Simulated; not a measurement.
# YB4Mo (Pbam) (144 atoms) in motion, part 2 of 2

Aim: follow YB4Mo (Pbam) (144 atoms) for a short time with forces from DFT, then look at structure and electrons in the last frame.

Kohn-Sham DFT, LDA, PAW (set soft_2), plane waves.

The cell: 24 Y, 96 B and 24 Mo. Only the Γ point is sampled, in a cell whose shortest periodic width is 11 Å.

So far. Step 3 (Dynamics started at 300 K): Over the second half of 134 fs the temperature averages 521 K with swings of 92 K r.m.s. The conserved energy stays within 0.46 meV/atom, peak to peak. From first frame to last B has the largest mean square displacement, 0.011 Å² at the end; the farthest move is 0.20 Å. The mean temperature of 521 K lies well off the 300 K of the input: without a thermostat, the energy that the start releases heats the cell.

**4. Structure statistics late in the run**

The g(r) is a mean over the second half; what follows it is taken at the last frame.

Bonds before and after, by the cutoffs listed below:

```csv
pair,bonds before,bonds after,mean before (Å),mean after (Å),spread before (Å),spread after (Å)
B-Mo,240,240,2.327,2.338,0.043,0.050
B-Y,336,336,2.786,2.780,0.062,0.073
```

Density 6.01 g/cm³, 10.51 Å³ an atom.

Mean of 15 frames. g(r), total and by pair (bins of 0.2 Å):

```csv
r (Å),total,B-B,B-Mo,B-Y,Mo-Mo,Mo-Y,Y-Y
1.50,0.05,0.11,0.00,0.00,0.00,0.00,0.00
1.70,1.34,3.01,0.00,0.00,0.00,0.00,0.00
1.90,1.08,2.42,0.00,0.00,0.00,0.00,0.00
2.10,0.12,0.26,0.01,0.00,0.00,0.00,0.00
2.30,1.87,0.00,8.38,0.00,0.17,0.00,0.00
2.50,0.81,0.00,2.84,0.28,3.94,0.00,0.00
2.70,1.89,0.31,0.00,7.88,0.00,0.00,0.00
2.90,1.34,1.29,0.00,3.39,0.00,0.29,0.00
3.10,0.93,0.85,0.00,0.00,0.00,9.75,0.00
3.30,0.56,1.21,0.00,0.00,0.00,0.35,0.00
3.50,0.47,0.76,0.06,0.00,2.21,0.00,2.18
3.70,0.95,0.50,2.50,0.00,1.67,0.00,4.50
3.90,1.00,1.18,1.82,0.00,0.00,0.00,2.41
4.10,1.23,2.18,0.01,1.16,0.00,0.00,0.00
4.30,0.99,0.32,0.46,3.08,2.14,0.00,0.00
4.50,0.59,0.93,0.20,0.55,0.49,0.00,0.00
4.70,1.36,2.09,0.06,0.03,0.02,7.53,0.00
4.90,1.56,1.67,1.68,1.30,3.02,1.33,0.00
5.10,0.82,0.27,2.24,0.69,0.09,0.12,1.24
5.30,0.48,0.51,0.19,0.00,0.00,1.70,4.24
5.50,1.02,1.06,2.08,0.39,0.00,0.00,0.02
5.70,1.40,0.79,1.41,3.22,0.00,0.00,0.70
5.90,1.21,1.85,0.05,1.41,1.11,0.00,0.87
6.10,0.92,1.08,0.29,0.73,5.71,0.00,1.96
6.30,0.68,0.36,1.67,0.21,0.03,1.82,0.00
6.50,0.78,0.25,1.92,0.94,0.00,0.65,0.00
6.70,1.06,0.82,0.61,2.02,0.00,1.52,0.79
6.90,0.84,1.23,0.09,0.63,1.76,0.67,1.77
```

Bonds by pair of elements; cutoffs follow the first minimum of g(r), held within bounds set by covalent radii, and pairs that aren't listed don't count as bonded:

```csv
pair A-B,cutoff (Å),bonds,mean length (Å),spread (Å),shortest (Å),B about A,A about B
B-B,2.05,143,1.80,0.098,1.61,2.98,2.98
B-Mo,2.88,240,2.34,0.05,2.22,2.5,10
B-Y,3.27,336,2.78,0.073,2.61,3.5,14
```

The cutoff for B-B falls short of the minimum of g(r), so counts run low and odd coordinations can be artefacts.

How many atoms have how many bonded neighbours:

```csv
element,mean,8,9,10,14
B,8.98,2,94,0,0
Mo,10,0,0,24,0
Y,14,0,0,0,24
```

Bond length by coordination (bonds to H left out):

```csv
element,coordination,atoms,mean bond length (Å)
B,8,2,2.40
B,9,94,2.33
```

First main peaks of g(r), for some of the pairs, lie near 1.78 Å (B-B), 2.35 Å (B-Mo), 2.77 Å (B-Y), 2.50 Å (Mo-Mo), 3.10 Å (Mo-Y) and 3.76 Å (Y-Y).

**5. Single point at the last frame**

The last frame is solved once more, with the analyses that the dynamics left out.

input.yaml

```yaml
crystal:
  lattice:
    - [12.032, 0.0, 0.0]
    - [0.0, 11.65, 0.0]
    - [0.0, 0.0, 10.794]
  atoms:
    - { symbol: "Y", position: [0.06367, 0.15606, 0.00073] }
    - { symbol: "Y", position: [0.43768, 0.84671, 0.99541] }
    - { symbol: "Y", position: [0.18593, 0.65376, 0.00461] }
    - { symbol: "Y", position: [0.3053, 0.34868, 0.00687] }
    - { symbol: B, position: [0.17308, 0.46253, 0.16601] }
    - { symbol: B, position: [0.32515, 0.53833, 0.16678] }
    - { symbol: B, position: [0.07184, 0.96432, 0.16799] }
    - { symbol: B, position: [0.42951, 0.03603, 0.16655] }
    - { symbol: B, position: [0.14138, 0.31978, 0.17174] }
    - { symbol: B, position: [0.3556, 0.68128, 0.16175] }
    - { symbol: B, position: [0.10745, 0.82055, 0.16705] }
    - { symbol: B, position: [0.38994, 0.18068, 0.1708] }
    - { symbol: B, position: [0.24062, 0.18999, 0.1672] }
    - { symbol: B, position: [0.26033, 0.81166, 0.16864] }
    - { symbol: B, position: [0.00884, 0.68983, 0.171] }
    - { symbol: B, position: [0.49053, 0.31256, 0.16883] }
    - { symbol: B, position: [0.20071, 0.04947, 0.16774] }
    - { symbol: B, position: [0.29876, 0.95156, 0.16651] }
    - { symbol: B, position: [0.04499, 0.5506, 0.1629] }
    - { symbol: B, position: [0.44711, 0.44997, 0.16402] }
    - { symbol: Mo, position: [0.06266, 0.4162, 0.0003] }
    - { symbol: Mo, position: [0.43487, 0.58154, 0.99763] }
    - { symbol: Mo, position: [0.18706, 0.91671, 0.99812] }
    - { symbol: Mo, position: [0.31432, 0.08307, 0.99978] }
    - { symbol: "Y", position: [0.0619, 0.14556, 0.34505] }
    - { symbol: "Y", position: [0.44321, 0.84492, 0.33125] }
    - { symbol: "Y", position: [0.18925, 0.64834, 0.3293] }
    - { symbol: "Y", position: [0.30737, 0.35589, 0.33211] }
    - { symbol: B, position: [0.17302, 0.46608, 0.49913] }
    - { symbol: B, position: [0.32142, 0.53595, 0.50019] }
    - { symbol: B, position: [0.06771, 0.95807, 0.49909] }
    - { symbol: B, position: [0.42529, 0.0331, 0.49787] }
    [... 106 atom lines left out ...]
    - { symbol: B, position: [0.55167, 0.55076, 0.8366] }
    - { symbol: B, position: [0.94795, 0.45641, 0.83131] }
    - { symbol: Mo, position: [0.56341, 0.41771, 0.6688] }
    - { symbol: Mo, position: [0.93475, 0.5882, 0.66401] }
    - { symbol: Mo, position: [0.68791, 0.916, 0.67032] }
    - { symbol: Mo, position: [0.81298, 0.08477, 0.66785] }
kpoints:
  mp_grid: { grid: [1, 1, 1] }
hamiltonian:
  xc: lda
scf:
  occupations: { method: fermi_dirac, width: 0.025 }
output:
  forces: true
  stress: true
  populations: true
  dos:
    method: { smearing: { sigma: 0.08 } }
    de: 0.1
    projected: { site_lists: { B: [B], Mo: [Mo], "Y": ["Y"] } }
  eigenvalues: true
  write_density: true
  write_potential: true
  volumetric_format: npy
```

Launch:

```
dft run input.yaml --threads 4 --pin off --max-ram 8192MiB --backend cpu --events-out ev --progress --plain --runs-dir out
```

The program printed:

```text
[...]
Crystal: 144 atoms, lattice volume = 1513.025 Å³
Basis set: ecut = 420 eV, 29511 PW (Γ)
Bands: 588, of which v1, the nominal top of the filled ones, is band 444 counted from 1 (443 counted from 0)
Symmetry: 1 space group operations
[...]
k-points: 1
[...]
SCF iter   1: F=—  HF=-220587.949396 eV  |F-HF|=—  |Δ(HF+E_count)|=         —  Δρ=8.90e-3  dr2=1.35e0  ethr=1.77e-3  ⟨swp⟩=5.0  Hψ=2054  notcnv=0  defer=115
[...]
SCF iter   7: F=-220587.592451 eV  HF=-220587.592451 eV  |F-HF|=2.88e-8  |Δ(HF+E_count)|=   7.39e-8  Δρ=1.25e-6  dr2=4.44e-8  ethr=1.13e-11  ⟨swp⟩=19.0  Hψ=4333  notcnv=0
SCF 1 converged in 7 iterations: F = -220587.592451 eV  dr2 = 4.44e-8
[...]
SCF converged after 7 iterations
Free energy (F): -220587.592451 eV
[...]
Internal energy: -220587.534121 eV  (E = F + TS)
E sigma→0 (E₀):  -220587.563286 eV
Entropy (-TS):   -0.058329 eV (-0.405 meV/atom)
Fermi energy:    14.511945 eV
[...]
--- Forces (eV/Å), atoms counted from 1 ---
  atom   1  Y     -0.16490919    -0.90065749    -0.05907324
  atom   2  Y     -0.08060643     0.53037301     0.48595963
  atom   3  Y      0.20694822    -0.45073120    -0.55515676
  atom   4  Y      0.79819770     0.37101497    -0.70526538
  atom   5  B      1.57009694     1.52797651    -0.08077160
  atom   6  B     -1.61358958    -1.46317394    -0.06162627
  atom   7  B     -0.94615622     0.86952630    -0.15302740
  atom   8  B      0.61957684    -1.05445770     0.02735930
  atom   9  B      0.37949244    -1.61004031    -0.81248246
  atom  10  B      0.18598442     1.41528805     0.54399220
  atom  11  B     -0.28871071    -1.45295226    -0.18388217
  atom  12  B      0.65251501     1.16119226    -0.15133876
  atom  13  B     -0.31593355     0.98645929     0.31453758
  atom  14  B      0.04202316    -1.51862171    -0.43009728
[...]
atom 143  Mo    -0.51119675     0.93110582    -1.59174272
  atom 144  Mo     0.06522487    -1.04173296    -0.47380833
  max |Σ_I F_I| component: 5.92e-5 eV/Å
--- Stress (GPa, compression-positive) ---
       -2.576124       0.539221      -0.128143
        0.539221      -3.848298      -0.086197
       -0.128143      -0.086197      -3.629586
  P = ⅓ Tr σ = -3.3513 GPa (-33.513 kbar)
--- Band table (eV) ---
[...]
--- Löwdin populations: 144 sites ---
  site symbol       q [e]
     0      Y     10.2612
     1      Y     10.2808
     2      Y     10.2819
[...]
143     Mo     13.3380
  spilling = 0.001935 (of n_electrons = 888.000000)
```

Wall time 44 s (4 threads of Arm Neoverse V1, shared host); peak memory 2.4 GiB.

The run gave:

```
free energy                             : -220587.5925 eV
free energy per atom                    : -1531.8583 eV/atom
SCF cycles                              : 7
pressure                                : -3.351 GPa
r.m.s. force component                  : 0.9767 eV/Å
longest force                           : 3.238 eV/Å
Fermi energy                            : 14.51 eV
levels partly filled by over 2 per cent : 4
spilling of the projection              : 0.001935
```

Length of the force by element:

```csv
element,coordination,atoms,mean length of the force (eV/Å),spread,least,most
B,all,96,1.8,0.653,0.49,3.24
Mo,all,24,1.17,0.618,0.240,2.38
Y,all,24,0.805,0.324,0.145,1.49
```

Löwdin charges by element (they lack the spilled electrons, 0.012 e an atom on average):

```csv
element,coordination,atoms,mean charge (e),spread,least,most
B,all,96,-0.325,0.015,-0.351,-0.291
Mo,all,24,0.651,0.0078,0.634,0.662
Y,all,24,0.719,0.0075,0.707,0.739
```

States in the cell by windows of 1 eV, zero at the Fermi level; the larger projections on atomic orbitals stand beside the total:

```csv
from (eV),to (eV),total,B p,Mo d,Y d,B s
-18,-13,0.0,0.0,0.0,0.0,0.0
-13,-12,8.0,1.7,0.6,0.1,3.3
-12,-11,19.0,4.4,1.0,0.8,9.6
-11,-10,17.0,5.4,1.2,1.1,7.1
-10,-9,27.7,8.0,4.4,2.0,11.2
-9,-8,28.3,10.2,4.4,2.2,9.9
-8,-7,21.8,9.6,3.0,0.9,7.3
-7,-6,16.4,9.1,1.9,1.3,3.5
-6,-5,69.1,39.4,12.1,5.1,8.2
-5,-4,48.0,26.8,13.3,3.1,1.9
-4,-3,74.6,41.1,20.2,8.4,1.8
-3,-2,77.1,43.2,21.2,8.7,1.6
-2,-1,63.2,31.7,18.0,10.1,1.5
-1,0,33.3,7.9,18.6,5.1,0.7
0,1,32.8,8.0,18.4,4.9,0.6
1,2,49.3,12.4,23.2,11.5,0.9
2,3,42.4,12.2,15.3,12.6,1.0
3,4,43.7,11.2,13.2,15.6,2.0
4,5,91.2,17.9,14.6,47.5,6.4
```

The curve was stored every 0.10 eV, coarse against its broadening of 0.08 eV, so these counts are rough.

Between -26 and -18 eV lie 144 more states.

The stored curve holds about 647 of the 888 electrons; the rest, give or take the few that broadening carries across the Fermi level, lie in deeper levels below its range.

The levels nearest the highest filled one (over half full), pooled over k-points and spins:

```csv
level less the highest filled one (eV),occupation
-0.503,2
-0.499,2
-0.412,2
-0.233,2
-0.0108,1.86
0,1.79
0.102,0.25
0.127,0.1
0.340,0
0.360,0
0.478,0
0.543,0
```

Valence density in the bc plane at fractional x = 0.061, with atoms of Y and B and Mo within 0.2 Å of it. It is the smooth field of the valence electrons, not physical close to the nuclei.

Ten steps, logarithmic in the rise over the least value, from '0' (0.1 e/Å³) to '9' (6.5 e/Å³), each cell a mean:
```
113688863235899853322211001112221
212466642234577543333322222222333
321122212344433344444444333333444
432100012444332345455544444444544
432100012344333345454444444444444
321244322233455444443322223333343
113677742224788753332211111222222
115788863125899964322210001122221
114788863225899863322211001122221
212466532233567543332222222223333
321222222344333344444333333334444
432100113444323345454444444445544
432111113444333345454444444444544
322455422334444444443333333333444
224788752235788643322221111222222
125888863236999853322210000122221
124788752236899853322211001122222
212455421234677543332222222223333
421111112344443344444333333444444
432000012454433345455444444444544
432100012444333345454444444444444
321244422334455444443332233333343
113578753234788743332211111222222
114788874236899963322211000112221
```
Columns run along b (11.7 Å), rows up along c (10.8 Å). Atoms in or near the plane, at fractional coordinates: Y at (0.16, 0.00), B at (0.96, 0.17), B at (0.55, 0.16), Mo at (0.42, 0.00), Y at (0.15, 0.35), B at (0.96, 0.50), B at (0.55, 0.50), Mo at (0.41, 0.33), Y at (0.15, 0.67), B at (0.96, 0.83), B at (0.56, 0.83), Mo at (0.42, 0.67).

Electrostatic potential energy in the bc plane at fractional x = 0.061, with atoms of Y and B and Mo within 0.2 Å of it. With pseudopotentials it is smooth inside the atoms' cores, unlike the true potential.

Ten even steps from '0' (-48 eV) to '9' (16 eV), each cell a mean:
```
998410148996200169999999999999999
999754579998644689999999999999999
899988999999988997679988999999866
699999999988999983027876897788511
799999999999999984137988998789633
999877899999877888889999999999988
998522479998411379999999999999999
997200148996100058999999999999999
997300158997200169999999999999999
998744589999754689999999999999999
899988999999998987689999999899866
699999999989999972048877887688401
799999999999999973158877887788622
999766789999877898789999999999988
997311369997422589999999999999999
996200158985000169999999999999999
997311369995100279999999999999999
999766789998534689999999999999999
899999999999888997689988998899865
599999999988999973038877887578510
699999999999999984248988997789732
999877789999877888889999999999988
998632368997411479999999999999999
997300048996100159999999999999999
```
Columns run along b (11.7 Å; values clipped at the 3rd and 97th percentile), rows up along c (10.8 Å). Atoms in or near the plane, at fractional coordinates: Y at (0.16, 0.00), B at (0.96, 0.17), B at (0.55, 0.16), Mo at (0.42, 0.00), Y at (0.15, 0.35), B at (0.96, 0.50), B at (0.55, 0.50), Mo at (0.41, 0.33), Y at (0.15, 0.67), B at (0.96, 0.83), B at (0.56, 0.83), Mo at (0.42, 0.67).

Mean Löwdin charges: B -0.32, Mo +0.65, Y +0.72 e. Within 0.4 eV of the Fermi level the largest share is Mo d (58 % of the projected weight).

The surroundings of B19, which bears the longest force, nearest first, numbered as they follow in the input and with coordinates relative to it.

```csv
atom,x,y,z,distance (Å),bonds,Löwdin charge (e),Fx,Fy,Fz (eV/Å)
B19,0.00,0.00,0.00,0.00,9,-0.32,3.05,-0.99,0.48
B92,-1.15,-1.17,0.02,1.65,9,-0.33,-2.53,1.33,0.07
B15,-0.43,1.62,0.09,1.68,9,-0.32,0.54,1.63,-0.52
B5,1.54,-1.03,0.03,1.85,9,-0.30,1.57,1.53,-0.08
Mo94,-1.29,0.42,-1.77,2.23,10,0.64,-0.35,-1.09,0.70
Mo118,-1.26,0.41,1.81,2.25,10,0.66,-0.57,-1.46,1.01
Mo21,0.21,-1.57,-1.76,2.36,10,0.65,-0.07,1.50,-0.27
Mo45,0.23,-1.62,1.81,2.44,10,0.63,-0.50,2.02,0.99
B78,-2.67,-0.14,0.05,2.67,9,-0.30,-1.15,-1.06,-0.15
Y3,1.70,1.20,-1.71,2.69,14,0.72,0.21,-0.45,-0.56
B82,-2.22,1.56,0.07,2.71,9,-0.34,-0.57,0.99,-0.19
Y27,1.74,1.14,1.80,2.75,14,0.71,-0.11,-0.12,0.30
B88,-0.66,-2.75,0.04,2.83,9,-0.32,-0.19,-2.79,-0.34
B9,1.16,-2.69,0.10,2.93,9,-0.34,0.38,-1.61,-0.81
```

The column of bonds counts only the pairs B-B within 2.05 Å, B-Mo within 2.88 Å, B-Y within 3.27 Å; other neighbours, such as metal atoms beside each other in a compound, aren't counted, and periodic images can show an atom twice.

**6. Results**

* mean temperature, second half: 521.3 K
* temperature swing, second half: 92.32 K
* slope of the conserved energy against time, by least squares: 0.0376 meV/atom/ps
* free energy per atom: -1531.8583 eV/atom
* density: 6.008 g/cm³
* pressure: -3.351 GPa
* r.m.s. force component: 0.9767 eV/Å
* wall time of the 3 DFT runs: 34 min

In words: Over the second half of 134 fs the temperature averages 521 K with swings of 92 K r.m.s. The conserved energy stays within 0.46 meV/atom, peak to peak. The mean temperature of 521 K lies well off the 300 K of the input: without a thermostat, the energy that the start releases heats the cell. The run spans 0.13 ps, too short for its means to be equilibrium values. Counting bands leaves a spacing of only 0.10 eV (at Γ alone), which the smearing bridges: 4 levels are partly filled by over 2 %, so a gap, if any, is small at this level.

What to keep in mind: Forces of over 1 eV/Å at the start, largest on B, show that the listed positions lie far from a minimum at this level. The pressure of -3.4 GPa is that of one thermal frame at a volume set beforehand, without the kinetic term.

[Logs are printed without paths, hosts, clocks, repeated set-up lines and the standing remarks that a program may print on its own settings, such as how far it seeks lower states.]

[Hosts, paths, dates, database ids (printed as entryN), source tags and the programs' standing remarks are cut or masked in the printed files.]
